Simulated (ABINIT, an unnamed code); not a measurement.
BaLiF3 (Pm-3m), treated twice.

```
Ba Li F
1.0
     3.98858    0.00000    0.00000
     0.00000    3.98858    0.00000
     0.00000    0.00000    3.98858
Ba Li F
1 1 3
Direct
  0.00000 0.00000 0.00000
  0.50000 0.50000 0.50000
  0.00000 0.50000 0.50000
  0.50000 0.50000 0.00000
  0.50000 0.00000 0.50000
```

The cell and positions are those that the Materials Project relaxed with its own functionals (PBE, PBE+U or r2SCAN), kept fixed. Spin-orbit coupling is left out unless a run names it.

The first (ABINIT, G0W0 on LDA, norm-conserving files, 2×2×2 mesh, 59 bands, screening to 114.3 eV, Godby-Needs plasmon pole) moved the gap on the mesh from 6.55 eV to 10.00 eV.

**Question.** What gap does the second give (ABINIT, G0W0 on LDA, norm-conserving files, 2×2×2 mesh, 59 bands, screening to 114.3 eV, von der Linden-Horsch plasmon pole)?

10.08 eV, that is +0.08 eV from the first. These two treatments agree here; that need not hold for other pole counts or grids.

In the G0W0 run levels were corrected at 1 k point alone, so a gap called «on the mesh» is the least over those, and an edge elsewhere would be missed.

The 2×2×2 mesh is coarse for this cell, which bears on the long-range parts of exchange and screening.

Wall times in the study that this comes from, which may hold more runs than are used here (ABINIT, LDA, BaLiF3, 5 atoms, cutoff 36 Ha), all on 1 thread of Arm Neoverse V1, shared host:

| run | k-mesh | bands | screening cutoff | frequencies | runs | wall time |
| --- | --- | --- | --- | --- | --- | --- |
| SCF | 6×6×6 | – | – | – | 1 | 66 s |
| states at fixed density | 2×2×2 | 132 | – | – | 1 | 2 min |
| screening | 2×2×2 | 59 | 4.2 Ha | plasmon pole | 1 | 23 s |
| G0W0 self-energy | 2×2×2 | 59 | 4.2 Ha | plasmon pole | 2 | 4.9 to 6.6 s each |

Each time is that of one step. Some steps read the files of earlier runs, which need not all be listed here.

[Paths, hosts, dates, memory and timing lines, banners, echoed tables and standing remarks are left out of the program output.]

[Logs are printed without paths, hosts, clocks, repeated set-up lines and the standing remarks that a program may print on its own settings, such as how far it seeks lower states.]

[Runs of the session that timed out or met a known fault of the program may be left out.]

[Hosts, paths, dates, database ids (printed as entryN), source tags and the programs' standing remarks are cut or masked in the printed files.]

[G0W0 gaps are taken among the corrected bands and points alone; a level outside them can change the order at an edge.]

[Where the unnamed code stands beside ABINIT at settings called matched, ABINIT's density can come from a denser mesh and the files from another edition; pairs whose starting gaps differed by over 0.03 eV were left out, so agreement reads better than it is.]
